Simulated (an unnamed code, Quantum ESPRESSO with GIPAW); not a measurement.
**Shieldings and field gradients in SnS2 (Berndtite-2T)**

Wanted: NMR shieldings and quadrupolar couplings for each site of SnS2 (Berndtite-2T).

Program: Quantum ESPRESSO with GIPAW 8.0dev (patched build). Level of theory: DFT, PBE, plane-wave PAW (pslibrary 1.0.0 recipes), scalar-relativistic, GIPAW; a patched development version of the program. Results are calculated unless marked as measured.

**1. The structure**

It takes space group P-3m1 (No. 164, trigonal). Conventional cell: a = 3.639 Å, b = 3.639 Å, c = 5.868 Å, α = 90.00°, β = 90.00°, γ = 120.00°. Nearest to Sn lie 6 S at 2.57 Å. Nearest to S lie 3 Sn at 2.57 Å. Farther neighbours and most contacts between anions are not listed.

The cell is an entry of the Crystallography Open Database; it need not be the form that is stable at ambient conditions.

This structure had its atoms relaxed beforehand (DFT, PBE, plane-wave PAW, default files (PAW set soft_2), scalar-relativistic, the unnamed code), starting from the database entry, since shieldings follow bond lengths closely.

**2. The SCF step**

First the ground state. The response equations take the occupied wavefunctions as exact, so conv_thr is set much tighter than for an energy. No empty states are asked for: the response is solved without them. The mesh has a spacing of 0.15 Å⁻¹ at most. The PAW files were made with ld1.x from the pslibrary 1.0.0 recipes, with GIPAW reconstruction switched on.

run_scf.py reads:

```python
from ase import Atoms
from ase.calculators.espresso import Espresso, EspressoProfile

atoms = Atoms(
    ['Sn', 'S', 'S'],
    cell=[
        [3.63900000, 0.00000000, 0.00000000],
        [-1.81950000, 3.15146644, 0.00000000],
        [0.00000000, 0.00000000, 5.86800000],
    ],
    scaled_positions=[
        [0.00000000, 0.00000000, 0.00000000],
        [0.66666667, 0.33333333, 0.74643288],
        [0.33333333, 0.66666667, 0.25356712],
    ],
    pbc=True,
)
atoms.calc = Espresso(
    profile=EspressoProfile(command='mpirun -np 4 pw.x -nk 4', pseudo_dir='./'),
    pseudopotentials={
        'Sn': 'Sn.pbe-dn-kjpaw_psl.1.0.0-gipaw.UPF',
        'S': 'S.pbe-n-kjpaw_psl.1.0.0-gipaw.UPF',
    },
    input_data={
        'control': {'calculation': 'scf', 'prefix': 'x', 'outdir': './tmp/'},
        'system': {'ecutwfc': 55, 'ecutrho': 330, 'nbnd': 13},
        'electrons': {'conv_thr': 1.0e-10, 'mixing_beta': 0.7, 'electron_maxstep': 100},
    },
    kpts=(14, 14, 8),
    koffset=(0, 0, 0),
)
print('energy', atoms.get_potential_energy(), 'eV')
```

ASE writes espresso.pwi from it and starts pw.x, whose log goes to espresso.pwo.

espresso.pwi reads:

```
&CONTROL
   calculation      = 'scf'
   outdir           = './tmp/'
   prefix           = 'x'
   pseudo_dir       = './'
/
&SYSTEM
   nbnd             = 13
   ecutwfc          = 55
   ecutrho          = 330
   ntyp             = 2
   nat              = 3
   ibrav            = 0
/
&ELECTRONS
   electron_maxstep = 100
   conv_thr         = 1e-10
   mixing_beta      = 0.7
/
&IONS
/
&CELL
/
&FCP
/
&RISM
/
ATOMIC_SPECIES
Sn 118.71 Sn.pbe-dn-kjpaw_psl.1.0.0-gipaw.UPF
S 32.06 S.pbe-n-kjpaw_psl.1.0.0-gipaw.UPF

K_POINTS automatic
14 14 8  0 0 0

CELL_PARAMETERS angstrom
3.63900000000000 0.00000000000000 0.00000000000000
-1.81950000000000 3.15146644000000 0.00000000000000
0.00000000000000 0.00000000000000 5.86800000000000

ATOMIC_POSITIONS angstrom
Sn 0.0000000000 0.0000000000 0.0000000000  
S 1.8195000182 1.0504888028 4.3800681398  
S -0.0000000182 2.1009776372 1.4879318602
```

On the command line:

```sh
> python run_scf.py
```

Log:

```text
Warning: card &CELL ignored
Warning: card &FCP ignored
Warning: card &RISM ignored

     using ibrav=0 with symmetry is DISCOURAGED, use correct ibrav instead

     bravais-lattice index     =            0
     lattice parameter (alat)  =       6.8767  a.u.
     unit-cell volume          =     454.1313 (a.u.)^3
     number of atoms/cell      =            3
     number of atomic types    =            2
     number of electrons       =        26.00
     number of Kohn-Sham states=           13
     kinetic-energy cutoff     =      55.0000  Ry
     charge density cutoff     =     330.0000  Ry
     scf convergence threshold =      1.0E-10
     mixing beta               =       0.7000
     number of iterations used =            8  plain     mixing
     Exchange-correlation= SLA-PW-PBX-PBC
                           (   1   4   3   4   0   0   0)
[...]
Sn               14.00   118.71000     Sn( 1.00)
     S                 6.00    32.06000     S ( 1.00)

     12 Sym. Ops., with inversion, found
[...]
number of k points=   168

     Number of k-points >= 100: set verbosity='high' to print them.

     Dense  grid:    45965 G-vectors     FFT dimensions: (  40,  40,  72)

     Smooth grid:    25025 G-vectors     FFT dimensions: (  36,  36,  54)

     Initial potential from superposition of free atoms

     starting charge      25.9986, renormalised to      26.0000
     Starting wfcs are   17 randomized atomic wfcs

     Self-consistent Calculation

     iteration #  1     ecut=    55.00 Ry     beta= 0.70
     Davidson diagonalization with overlap
     ethr =  1.00E-02,  avg # of iterations =  2.0

     Threshold (ethr) on eigenvalues was too large:
     Diagonalizing with lowered threshold

     Davidson diagonalization with overlap
     ethr =  6.13E-04,  avg # of iterations =  2.0

     total energy              =    -574.64141840 Ry
     estimated scf accuracy    <       0.14518906 Ry

     iteration #  2     ecut=    55.00 Ry     beta= 0.70
     Davidson diagonalization with overlap
     ethr =  5.58E-04,  avg # of iterations =  3.1

     total energy              =    -574.67513385 Ry
     estimated scf accuracy    <       0.14684824 Ry

     iteration #  3     ecut=    55.00 Ry     beta= 0.70
[...]
total energy              =    -574.70340804 Ry
     estimated scf accuracy    <       0.00246599 Ry

[...]
total energy              =    -574.70491934 Ry
[...]
iteration # 10     ecut=    55.00 Ry     beta= 0.70
     Davidson diagonalization with overlap
     ethr =  1.06E-11,  avg # of iterations =  4.6

     total energy              =    -574.70491935 Ry
     estimated scf accuracy    <          1.9E-09 Ry

     iteration # 11     ecut=    55.00 Ry     beta= 0.70
     Davidson diagonalization with overlap
     ethr =  7.34E-12,  avg # of iterations =  2.0

     End of self-consistent calculation
     [one-electron energies left out]

!    total energy              =    -574.70491935 Ry
     total all-electron energy =    -13951.534983 Ry
     estimated scf accuracy    <          3.4E-11 Ry

     The total energy is the sum of the following terms:
     one-electron contribution =     -83.25349165 Ry
     hartree contribution      =      58.51625655 Ry
     xc contribution           =     -58.43583393 Ry
     ewald contribution        =    -118.31307805 Ry
     one-center paw contrib.   =    -373.21877227 Ry

     convergence has been achieved in  11 iterations
[...]
JOB DONE.
```

It converged in 11 cycles to an estimated accuracy of 3e-11 Ry, on 168 irreducible k-points.

**3. Shieldings**

A uniform field breaks periodicity, so gipaw.x applies it as a wave of small q and takes the limit. It solves for the first-order states, builds the induced current and gets the field at each nucleus by Biot–Savart; the PAW spheres add what the smooth waves miss near the nuclei. pawproj makes the reconstruction use the PAW data sets' own projectors.

nmr.in reads:

```
&inputgipaw
  job = 'nmr'
  prefix = 'x'
  tmp_dir = './tmp/'
  restart_mode = 'from_scratch'
  verbosity = 'low'
  q_gipaw = 0.01
  spline_ps = .true.
  conv_threshold = 1.0d-14
  use_nmr_macroscopic_shape = .false.
  pawproj(1) = .true.
  pawproj(2) = .true.
/
```

On the command line:

```sh
> mpirun -np 4 gipaw.x -in nmr.in > nmr.out
```

Log:

```text
[banner, memory and clock lines left out]
[a note of our patched build left out]

     Parallelizing q-star over 1 images

     IMPORTANT: XC functional enforced from input :
     Exchange-correlation= PBE
                           (   1   4   3   4   0   0   0)
     Any further DFT definition will be discarded
     Please, verify this is what you really want

[...]
WARNING: some symmetry operations do not permute x, y and z, so the susceptibility and the shape term are
     wrong: all shieldings move alike (in wurtzite BN nosym gave 13 and 6 ppm more at 3 and 6 points an axis).
     Run pw.x with nosym, and raise the mesh until the susceptibility stays

     alpha_pv=     42.1802 eV

     spline_ps is .false., expect some extrapolation errors

     q-space interpolation up to    66.00 Rydberg

     GIPAW job: nmr
     NMR macroscopic correction: no
[...]
Computing the magnetic susceptibility     isolve=0    ethr=  0.1000E-13
     Starting from scratch
     k-point #    1 of   168      pool #  1
[...]
End of magnetic susceptibility calculation

     f-sum rule (1st term):
           -24.3187         -0.0000          0.0000
            -0.0000        -24.3187          0.0000
             0.0000          0.0000        -24.3030

     f-sum rule (2nd term):
            -0.2060          0.0000          0.0000
             0.0000         -0.2060         -0.0000
             0.0000         -0.0000         -0.2213

     f-sum rule (should be   -24.5235):
           -24.5247         -0.0000          0.0000
            -0.0000        -24.5247         -0.0000
             0.0000         -0.0000        -24.5244

[... susceptibilities left out ...]
     Contributions to the NMR chemical shifts: -------------------------------

     Macroscopic shape contribution in ppm:                    0.00
             0.0000          0.0000          0.0000
             0.0000          0.0000          0.0000
             0.0000          0.0000          0.0000

     Core contribution in ppm:

     Atom  1  Sn  pos: (  0.000000  0.000000  0.000000)  core sigma:        5053.92
     Atom  2  S   pos: (  0.500000  0.288675  1.203646)  core sigma:         979.79
     Atom  3  S   pos: ( -0.000000  0.577350  0.408885)  core sigma:         979.79

     Bare contribution in ppm:

     Atom  1  Sn  pos: (  0.000000  0.000000  0.000000)  bare sigma:          93.67
[...]
Atom  2  S   pos: (  0.500000  0.288675  1.203646)  bare sigma:         -40.76
[...]
Atom  3  S   pos: ( -0.000000  0.577350  0.408885)  bare sigma:         -40.76
[...]
Diamagnetic contribution in ppm:

     Atom  1  Sn  pos: (  0.000000  0.000000  0.000000)  dia sigma:         103.48
[...]
Atom  2  S   pos: (  0.500000  0.288675  1.203646)  dia sigma:          -5.81
[...]
Atom  3  S   pos: ( -0.000000  0.577350  0.408885)  dia sigma:          -5.81
[...]
Paramagnetic contribution in ppm:

     Atom  1  Sn  pos: (  0.000000  0.000000  0.000000)  para sigma:        -117.38
[...]
Atom  2  S   pos: (  0.500000  0.288675  1.203646)  para sigma:       -1252.04
[...]
Atom  3  S   pos: ( -0.000000  0.577350  0.408885)  para sigma:       -1252.04
[...]
Paramagnetic US occ-occ contribution in ppm:

     Atom  1  Sn  pos: (  0.000000  0.000000  0.000000)  para_oo sigma:          -5.08
[...]
Atom  2  S   pos: (  0.500000  0.288675  1.203646)  para_oo sigma:          -1.05
[...]
Atom  3  S   pos: ( -0.000000  0.577350  0.408885)  para_oo sigma:          -1.05
[...]
Paramagnetic US L_R Q_R contribution in ppm:

     Atom  1  Sn  pos: (  0.000000  0.000000  0.000000)  para_lq sigma:       -2066.72
[...]
Atom  2  S   pos: (  0.500000  0.288675  1.203646)  para_lq sigma:         144.01
[...]
Atom  3  S   pos: ( -0.000000  0.577350  0.408885)  para_lq sigma:         144.01
[...]
Total NMR chemical shifts in ppm: ---------------------------------------
     (adopting the Simpson convention for anisotropy and asymmetry)-----------

     Atom  1  Sn  pos: (  0.000000  0.000000  0.000000)  Total sigma:        3061.89
          3029.9503          0.0000         -0.0000
            -0.0000       3029.9503          0.0000
             0.0000          0.0000       3125.7612

     Sn      1    anisotropy:     95.81    eta:    0.0000
[...]
Atom  2  S   pos: (  0.500000  0.288675  1.203646)  Total sigma:        -175.86
          -103.7130          0.0000         -0.0000
             0.0000       -103.7130          0.0000
            -0.0000          0.0000       -320.1457

     S       2    anisotropy:   -216.43    eta:    0.0000
[...]
Atom  3  S   pos: ( -0.000000  0.577350  0.408885)  Total sigma:        -175.86
[... its tensor is left out ...]
```

The f-sum rule is met to 0.0012 of 24.5 (0.005 %). Converged shieldings require that this miss be small, but a small miss does not prove them. gipaw.x warns that with these symmetry operations the susceptibility and the shape term are unreliable; the other terms are not touched.

From the symmetric part of each tensor, with principal values σ11 ≤ σ22 ≤ σ33: σ_iso is their mean, the span is σ33 − σ11 and the skew 3(σ_iso − σ22)/span. (gipaw.x prints an anisotropy in another convention.)

```tsv
site	atom no.	atoms in cell	σ_iso (ppm)	span (ppm)	skew
Sn	1	1	3062	96	1.00
S	2	2	-175.9	216.4	-1.00
```

The macroscopic shape term is switched off. Differences within the crystal don't depend on it, but shieldings of different compounds can't be compared to better than a few ppm without it.

An axis of order three or more runs through Sn and S, so two principal values coincide and the skew is ±1. In this run the largest span is that of S (site symmetry 3m), with principal values -320.1, -103.7 and -103.7 ppm.

**4. Electric field gradients**

33S has a quadrupole moment, which couples to the field gradient and broadens the lines. The gradient is a property of the ground-state density and needs no response; it is taken from a second code that counts the whole PAW charge. C_Q = eQV_zz/h, with Q = -0.0694 barn for 33S.

This step: DFT, PBE, plane-wave PAW, default files (PAW set soft_2), scalar-relativistic, field gradients (unnamed code), on the same atoms.

input.yaml reads:

```yaml
crystal:
  lattice:
    - [3.639, 0.0, 0.0]
    - [-1.8195, 3.1514664444, 0.0]
    - [0.0, 0.0, 5.868]
  atoms:
    - { symbol: Sn, position: [0.0, 0.0, 0.0] }
    - { symbol: S, position: [0.6666666667, 0.3333333333, 0.7464328844] }
    - { symbol: S, position: [0.3333333333, 0.6666666667, 0.2535671156] }
kpoints:
  mp_grid: { grid: [14, 14, 8] }
scf:
  occupations: { method: fixed }
hamiltonian:
  xc: pbe
output:
  forces: false
  stress: false
  efg: { quadrupole_moments_barn: { S: -0.0694 } }
  write_density: true
  write_potential: true
  elf: true
  volumetric_format: npy
```

On the command line:

```sh
> dft run input.yaml --threads 4 --pin off --max-ram 8192MiB --backend cpu --events-out ev --progress --plain --runs-dir out
```

Log:

```text
[... set-up, SCF cycles and energies left out ...]
--- PAW observables at the nuclei: V_zz in 10²¹ V/m², potentials from the cell's mean, atoms counted from 1 ---
  atom   1  Sn V_zz =    +0.577863   η = 0.0000   by run symmetry: allowed
  atom   2  S  V_zz =    -3.859477   η = 0.0000   by run symmetry: allowed   C_q = +6.4765 MHz
  atom   3  S  V_zz =    -3.859477   η = 0.0000   by run symmetry: allowed   C_q = +6.4765 MHz
--- Band table (eV; the first three rows and the last of 168) ---
  k-point 0: bands = ["-14.2962", "-14.2962", "-14.2505", "-14.2240", "-14.2240", "-7.1551", "-5.1095", "0.9103", "6.0578", "6.0578", "6.3123", "6.3123", "6.6436", "8.5843", "10.3549", "12.1241", "12.1241"]
  k-point 1: bands = ["-14.2962", "-14.2962", "-14.2504", "-14.2240", "-14.2240", "-7.1311", "-5.1668", "1.0427", "6.0371", "6.0371", "6.2970", "6.3408", "6.3408", "8.8489", "10.3680", "12.0813", "12.0813"]
  k-point 2: bands = ["-14.2962", "-14.2962", "-14.2504", "-14.2240", "-14.2240", "-7.0683", "-5.3066", "1.3945", "5.6026", "5.9987", "5.9987", "6.3982", "6.3982", "9.3127", "10.3975", "11.9817", "11.9817"]
  k-point 167: bands = ["-14.3273", "-14.3051", "-14.2341", "-14.2200", "-14.1972", "-4.7397", "-4.5990", "-0.3849", "2.4736", "2.6213", "3.2004", "6.2485", "6.3253", "9.6065", "11.9065", "11.9154", "13.6220"]

[the lines on potentials at the nuclei are left out]
```

Run time: 3.6 s. Hardware: 4 threads; peak memory 0.49 GiB.

The same from gipaw.x, job efg, which warns that it leaves out the neighbours' augmentation charge. V_zz in 10²¹ V/m²:

```tsv
site	unnamed code	gipaw.x	η_Q, first	η_Q, second
Sn	0.578	0.384	0.00	0.00
S	-3.859	-3.845	0.00	0.00
```

Among gradients over 0.05 the ratio is farthest from one on Sn, by 34 %; the first column is used below.

Among nuclei of half-integer spin the second-order effect is largest for 33S on S (spin 3/2, C_Q 6.48 MHz): at 9.4 T it moves the centre of gravity of the MAS line by -1109 ppm from δ_iso, and by a quarter of that at twice the field, by δ_Q = −(3/40)(C_Q/ν0)²(1 + η²/3)[I(I+1) − 3/4]/[I²(2I−1)²] × 10⁶ ppm with ν0 = 30.8 MHz. A line so broad is out of reach of MAS and is recorded static.

**5. From shieldings to shifts**

Covalently bonded atoms count as neighbours within 1.18 times the sum of their radii. Otherwise a cation's neighbours lie within 1.2 times its shortest bond (1.3 for large cations, each anion's radius taken off where they differ), and an anion's are the cations that count it.

```tsv
site	atom no.	atoms in cell	surroundings	bonds (Å)	σ_iso (ppm)	C_Q (MHz)	η_Q
Sn	1	1	SnS6	2.574	3062	-	-
S	2	2	bound to Sn3	2.574	-175.9	6.48	0.00
```

[end of part 1 of 2]

[Banner, clock, file and message-heading lines were taken out of the pw.x and gipaw.x logs.]

[Logs are printed without paths, hosts, clocks, repeated set-up lines and the standing remarks that a program may print on its own settings, such as how far it seeks lower states.]

[Hosts, paths, dates, database ids (printed as entryN), source tags and the programs' standing remarks are cut or masked in the printed files.]

[Where no reference line passes its bar on scatter, no shift is given, so a measured shift of this compound may stand uncompared.]
